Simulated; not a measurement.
# Charge state −1 of W_Ga in GaN (F-43m), part 2 of 2

Aim: the structure, spin and electronic states of W_Ga in GaN (F-43m) with charge −1. The model is a cell of 54 host atoms with 1 Ga taken out and 1 W put in.

Plane-wave PAW DFT, r2SCAN; relaxation and single points of a defect supercell at fixed charge in a uniform background.

So far: Set-up; Relaxation, r2SCAN.

## 2. Relaxation, r2SCAN (continued)

Level of this step: plane-wave PAW DFT, r2SCAN; relaxation of all atoms of a defect supercell at fixed charge in a uniform background; PAW set soft_1.

The steps of the relaxation:

```
step  energy less that of the first step (eV)  largest force component (eV/Å)
   1                                   0.0000                          1.5027
   2                                  -0.9817                          0.8663
   3                                  -1.4111                          1.0099
   4                                  -1.5443                          0.7563
   5                                  -1.5524                          2.5478
   6                                  -1.7047                          0.8056
   7                                  -1.6883                          1.6505
   8                                  -1.8053                          0.1870
   9                                  -1.8211                          0.2026
  10                                  -1.8332                          0.1697
  11                                  -1.8409                          0.0858
  12                                  -1.8418                          0.0657
  13                                  -1.8439                          0.0182
  14                                  -1.8439                          0.0183
```

Relaxation step 7 was tried and not accepted.

The atoms that moved most (Å, from the sites as typed, ahead of the random displacement, the mean shift of all atoms taken out):

```
atom      dx      dy      dz  length
 W35   0.315  -0.017  -0.309   0.442
 N18   0.058  -0.253  -0.057   0.266
Ga13  -0.059   0.179   0.058   0.197
 N50  -0.079   0.045   0.078   0.119
 Ga5   0.057  -0.088   0.056   0.119
Ga17  -0.057  -0.087  -0.056   0.118
  N8  -0.015   0.054  -0.100   0.114
 N14   0.098   0.053   0.016   0.113
```

The largest force component ends at 0.0183 eV/Å, within the tolerance of 0.02 eV/Å. The energy fell by 1.84 eV, counted from the randomly displaced start.

Neighbours of W35 at the end:

```
atom  distance (Å)
 N18         1.834
 N36         2.054
 N30         2.058
 N34         2.359
Ga13         2.664
Ga31         2.955
Ga25         2.957
 Ga5         3.079
Ga17         3.082
```

## 3. Levels and charges at this geometry

This run also reports how far each state near the gap is spread.

qm1.point/input.yaml reads:

```yaml
crystal:
  checkpoint: "../qm1.relax.run"
  host: checkpoint
total_charge: -1
basis:
  ecutwfc: 500
  xc_grid: 2
hamiltonian:
  xc: r2scan
  pseudopotentials: { kind: paw, paw: { folder: soft_1 } }
kpoints:
  mp_grid: { grid: [2, 2, 2], shift: [0.5, 0.5, 0.5] }
scf:
  occupations: { method: fermi_dirac, width: 0.01 }
  max_iter: 100
output:
  forces: true
  eigenvalues: true
  charged_corrections:
    epsilon: 6.0
    static_epsilon: 10.56
    defect_position: [0.333333, 0.666667, 0.666667]
  eigenstates: { localisation: true }
  populations: true
  band_densities: [{ bands: [v1, v1] }, { bands: [c1, c1] }]
  write_density: true
  write_potential: true
  volumetric_format: npy
  elf: true
checkpoint:
  read: "../qm1.relax.run"
  write: "../qm1.point.run"
  compress: false
  write_wavefunctions: false
  write_every: 100000
```

On the command line:

```
$ dft run input.yaml --threads 4 --pin off --max-ram 15073MiB --backend cpu --events-out ev --progress --plain --runs-dir out
```

Numbers of over 12 decimals in the logs are rounded to 6 here.

Log:

```text
[...]
crystal.checkpoint: the structure is that of <dir>, a `relax` run, at its step 14: its result, under r2scan at a charge of -1 e; 54 atoms read, 0 with a starting moment; crystal.structure_sha256 for this input is
[...]
Crystal: 54 atoms, lattice volume = 614.353 Å³
Basis set: ecut = 500 eV, 15593 PW (Γ), exchange–correlation on 144×144×144 points (8 copies of the dense FFT grid, shifted against one another)
Bands: 298, of which v1, the nominal top of the filled ones, is band 244 counted from 1 (243 counted from 0)
Symmetry: 1 space group operations
[...]
k-points: 4 of 8 (time reversal used)
[...]
SCF iter   2: F=-119352.391450 eV  HF=-119352.391450 eV  |F-HF|=3.38e-9  |Δ(HF+E_count)|=   7.10e-9  Δρ=1.13e-6  dr2=9.49e-9  dr2_τ=2.92e-10  ethr=4.30e-12  ⟨swp⟩=6.0  Hψ=6088  notcnv=0
SCF 1 converged in 2 iterations: F = -119352.391450 eV  dr2 = 9.49e-9
[...]
SCF converged after 2 iterations
Free energy (F): -119352.391450 eV
[...]
Internal energy: -119352.391449 eV  (E = F + TS)
E sigma→0 (E₀):  -119352.391450 eV
Entropy (-TS):   -0.000000 eV (-0.000 meV/atom)
Fermi energy:    12.638975 eV
[...]
--- Forces (eV/Å), atoms counted from 1 ---
  atom   1  Ga     0.00646145     0.00139898     0.00067250
  atom   2  N     -0.00288043     0.00256284     0.00122526
  [... 10 atoms left out ...]
  atom  13  Ga    -0.01524110    -0.00471906     0.00904256
  [... 4 atoms left out ...]
  atom  18  N      0.00846935    -0.00392049    -0.01225145
  [... 2 atoms left out ...]
  atom  21  Ga     0.00542962     0.01189148    -0.01531582
  [... 3 atoms left out ...]
  atom  25  Ga    -0.01278650     0.00232726    -0.00428833
  [... 4 atoms left out ...]
  atom  30  N     -0.00364987    -0.00149908    -0.00002217
  atom  31  Ga     0.01063959     0.01303216     0.00364761
  [... 1 atom left out ...]
  atom  33  Ga     0.01737658     0.00522550    -0.00783432
  atom  34  N     -0.01631870    -0.01427532     0.01823084
  atom  35  W      0.01679152     0.01647482    -0.01337822
  atom  36  N     -0.00898484    -0.00474824    -0.00265139
  [... 18 atoms left out ...]
  max |Σ_I F_I| component: 4.67e-3 eV/Å
--- Charged-cell corrections in eV (Makov–Payne, q = -1.000 e, ε = 6.000 of the electrons, 10.560 with the ions) ---
[...]
E_corr1          = +0.407697  (monopole, q²α_M/2εL)
  F Makov-Payne    = n/a  (the rows are of the electrons' constant alone; dft place-levels tells what screens the charge)
[...]
--- Band table (eV) ---
[...]
[... further k-points left out ...]
--- Löwdin populations: 54 sites ---
  site symbol       q [e]
     0     Ga     12.1762
     1      N      5.8174
  [... 10 atoms left out ...]
    12     Ga     12.3639
  [... 4 atoms left out ...]
    17      N      5.6805
  [... 2 atoms left out ...]
    20     Ga     12.1993
  [... 3 atoms left out ...]
    24     Ga     12.2256
  [... 4 atoms left out ...]
    29      N      5.7771
    30     Ga     12.2251
  [... 1 atom left out ...]
    32     Ga     12.1992
    33      N      5.8445
    34      W     13.0621
    35      N      5.7774
  [... 18 atoms left out ...]
  spilling = 0.001894 (of n_electrons = 488.000000)
--- Band densities, each state counted as filled ---
  window                                       electrons  max residual (eV)  cut levels
  bands: [v1, v1]                               2.000000             2.3e-9           0
  bands: [c1, c1]                               2.000000             2.5e-5           0
```

It took 48 s on 4 threads of Arm Neoverse V2, shared host; peak memory 4.5 GiB; 3.1 min of CPU time.

From eigenstates.tsv, first k-point; energies on the run's zero. The participation number counts the atoms that a state is spread over, of 54; bands count from 0.

```
spin  band  energy (eV)  occupation  participation  largest share on  share
both   238        9.093        2.00           34.3               N32   0.05
both   239        9.172        2.00           30.9               N20   0.07
both   240        9.539        2.00           34.1               N32   0.04
both   241        9.568        2.00           31.5               N20   0.05
both   242       11.929        2.00           12.0               W35   0.23
both   243       12.348        2.00            2.9               W35   0.58
both   244       12.770        0.00           23.3               W35   0.17
both   245       13.335        0.00            4.9               W35   0.42
both   246       13.594        0.00            7.7               W35   0.33
both   247       14.023        0.00           12.1               W35   0.25
both   248       14.307        0.00           46.0               W35   0.04
```

Under r2SCAN at the first k-point of a 2×2×2 shifted mesh, the highest filled state is spread over 3 of 54 atoms, and the lowest empty one, 0.42 eV above it, is spread over 23 of 54 atoms.

Löwdin populations of the atoms near the centre, and their excess over far atoms of the same element, which can also hold differences between inequivalent host sites (the log counts sites from 0):

```
atom  distance from the centre (Å)  electrons  excess
 W35                          0.44     13.062       -
 N34                          1.99      5.845   0.027
 N36                          1.99      5.777  -0.040
 N30                          2.00      5.777  -0.041
 N18                          2.16      5.680  -0.137
Ga13                          3.10     12.364   0.184
Ga21                          3.13     12.199   0.019
Ga33                          3.14     12.199   0.019
```

Smooth density of the highest filled band in the ac plane at fractional y = 0.667, through the centre, with atoms of Ga and W within 0.45 Å of it.

Ten steps, logarithmic in the rise over the least value, from '_' (0.00 Å⁻³) to '@' (0.42 Å⁻³), each cell a mean:
```
..::..........__..........____________________________
____..::------::__..::::::..__________________________
__......--==++==::__::----::..________________________
__..::::..==####++::::----::..________________________
__..::------##@@%%++..::--::__________________________
______::==**##@@@@**::__..____________________________
......__..--**####==....____..........______________..
__..::::::==**%%%%**++--..__......__________________..
..__::::--++##@@@@##----::____......________________..
____..::--==**##%%##==....________....________________
______..::--==++**++==..______________________________
__________..::------::..______________________________
____....____........__....______________..____________
______..____________..--==::__________________________
________________......--==--::________________________
________________..::..::----::..__....________________
__________________......::::::....__..________________
____________________..............____________________
__________________________......______________________
______________________________________________________
____..________________....____________________________
____......______________..____________________________
..____....______....________________________________..
--::____________::::..______________________________..
```
Columns run along a (9.5 Å), rows up along c (9.5 Å). Atoms in or near the plane, at fractional coordinates: Ga at (0.02, 0.00), Ga at (0.00, 0.34), Ga at (0.99, 0.66), Ga at (0.33, 0.00), Ga at (0.34, 0.34), W at (0.29, 0.71), Ga at (0.67, 0.00), Ga at (0.67, 0.33), Ga at (0.67, 0.66).

Smooth density of the lowest empty band in the ac plane at fractional y = 0.667, through the centre, with atoms of Ga and W within 0.45 Å of it.

Values in Å⁻³, 13 rows by 16 columns, each cell a mean:
```
0.00 0.00 0.01 0.00 0.00 0.00 0.00 0.01 0.00 0.00 0.00 0.00 0.00 0.00 0.00 0.00
0.00 0.00 0.01 0.01 0.01 0.01 0.00 0.01 0.01 0.01 0.00 0.00 0.00 0.00 0.00 0.00
0.00 0.00 0.02 0.05 0.04 0.04 0.01 0.01 0.02 0.02 0.01 0.00 0.01 0.00 0.00 0.00
0.00 0.01 0.01 0.05 0.11 0.06 0.02 0.00 0.00 0.01 0.00 0.00 0.00 0.00 0.00 0.00
0.00 0.01 0.01 0.01 0.07 0.05 0.04 0.01 0.00 0.00 0.00 0.00 0.00 0.00 0.00 0.00
0.00 0.00 0.01 0.01 0.01 0.01 0.01 0.01 0.00 0.00 0.00 0.00 0.00 0.00 0.00 0.00
0.00 0.00 0.00 0.00 0.00 0.00 0.00 0.00 0.00 0.00 0.00 0.00 0.00 0.00 0.00 0.00
0.00 0.00 0.00 0.00 0.00 0.00 0.00 0.00 0.00 0.00 0.00 0.00 0.00 0.00 0.00 0.00
0.00 0.00 0.00 0.00 0.00 0.00 0.00 0.00 0.00 0.00 0.00 0.00 0.00 0.00 0.00 0.00
0.00 0.00 0.00 0.00 0.00 0.00 0.00 0.00 0.00 0.00 0.00 0.00 0.00 0.00 0.00 0.00
0.00 0.00 0.00 0.00 0.00 0.00 0.00 0.00 0.00 0.00 0.00 0.00 0.00 0.00 0.00 0.00
0.00 0.00 0.00 0.00 0.00 0.00 0.00 0.00 0.00 0.00 0.00 0.00 0.00 0.00 0.00 0.00
0.00 0.00 0.00 0.00 0.00 0.01 0.00 0.00 0.00 0.00 0.00 0.00 0.00 0.00 0.00 0.00
```
Columns run along a (9.5 Å), rows up along c (9.5 Å). Atoms in or near the plane, at fractional coordinates: Ga at (0.02, 0.00), Ga at (0.00, 0.34), Ga at (0.99, 0.66), Ga at (0.33, 0.00), Ga at (0.34, 0.34), W at (0.29, 0.71), Ga at (0.67, 0.00), Ga at (0.67, 0.33), Ga at (0.67, 0.66).

Valence density in the ac plane at fractional y = 0.667, through the centre, with atoms of Ga and W within 0.45 Å of it. It is the smooth field of the valence electrons, not physical close to the nuclei.

Values in e/Å³, 13 rows by 16 columns, each cell a mean:
```
10  3  0  0  1 12  3  0  0  0  6  9  1  0  0  1
 0  1  0  0  0  0  1  0  0  0  0  1  0  0  0  0
 0  1  1  2  3  1  1  1  0  0  0  1  1  1  0  0
 3  1  1  3  6  4  1  1  1  1  8  2  1  1  1  6
19  1  0  0  3  3  1  0  0  1 18 12  0  0  0 12
 1  1  0  0  0  0  0  0  0  0  1  1  0  0  0  0
 0  1  1  0  0  0  1  1  0  0  0  1  1  0  0  0
 2  1  1  1  1  3  1  1  1  1  2  1  1  1  1  3
23  1  0  0  3 27  6  0  0  1 20 13  1  0  0 11
 3  1  0  0  0  2  2  0  0  0  2  5  1  0  0  1
 0  1  0  0  0  0  1  1  0  0  0  1  1  0  0  0
 1  1  1  0  1  1  1  1  1  0  1  1  1  1  0  1
18  1  0  0  5 19  1  1  0  1 19  7  1  1  1  5
```
Columns run along a (9.5 Å), rows up along c (9.5 Å). Atoms in or near the plane, at fractional coordinates: Ga at (0.02, 0.00), Ga at (0.00, 0.34), Ga at (0.99, 0.66), Ga at (0.33, 0.00), Ga at (0.34, 0.34), W at (0.29, 0.71), Ga at (0.67, 0.00), Ga at (0.67, 0.33), Ga at (0.67, 0.66).

From the caveats of place-levels on the r2SCAN run of this state at a 2×2×2 shifted mesh, each cut to its opening words:

- charge −1: its alignment with the host at atomic sites is doubtful: the mean over the far sites moves by +0.0691 eV from their farther parts to their nearer, more than [...]

## 4. Summary of results

| Property | Result |
| --- | --- |
| charge | −1 |
| total moment | none, the run has no spin polarisation |
| energy over the lowest state of this charge, uncorrected | 0.35 eV |
| energy gained in the first finished relaxation of this state as set up | 1.84 eV, from the randomly displaced start |
| largest displacement from the ideal sites | 0.44 Å |
| neighbours of W35 | N 1.83, N 2.05, N 2.06, N 2.36, Ga 2.66, Ga 2.95, Ga 2.96 Å |
| move of W35 off its site | 0.44 Å |
| highest filled state at the first k-point | spread over 3 of 54 atoms |
| lowest empty state at the first k-point | 0.42 eV above it, spread over 23 of 54 atoms |

What this shows: At charge −1 the cell relaxes by 1.84 eV from its start (a figure that depends in part on that start) in its first finished relaxation; after the last one (r2SCAN) atoms stand up to 0.44 Å from the ideal sites; at the first k-point the highest filled state is spread over 3 of 54 atoms and the lowest empty one lies 0.42 eV above it. place-levels (r2SCAN) holds charge −1 at 4 μB (lowest), 2 μB (0.08 eV over the lowest) and 0 μB (0.37 eV over the lowest), and puts (0/−1) at 2.73 eV (with band filling) above the valence top, with a gap of 2.17 eV. Another run of this charge, with another spin or start, lies 0.35 eV lower under r2SCAN at a 2×2×2 shifted mesh, so this is not the ground state. The energy fell by 1.844 eV from the randomly displaced start; against the sites as typed, W35 ends farthest off, by 0.44 Å, once the mean shift is taken out. Limits: r2SCAN makes the gap too small and tends to spread out bound carriers; spin–orbit coupling, which can matter with heavy atoms, is left out.

[Logs are printed without paths, hosts, clocks, repeated set-up lines and the standing remarks that a program may print on its own settings, such as how far it seeks lower states.]

[Hosts, paths, dates, database ids (printed as entryN), source tags and the programs' standing remarks are cut or masked in the printed files.]

[A defect's name tells the site on which it was built; relaxed atoms can leave that site.]

[For some hosts the program warned that the k-mesh of the response run may be too coarse for force constants and the static dielectric constant; such warnings are not shown here.]
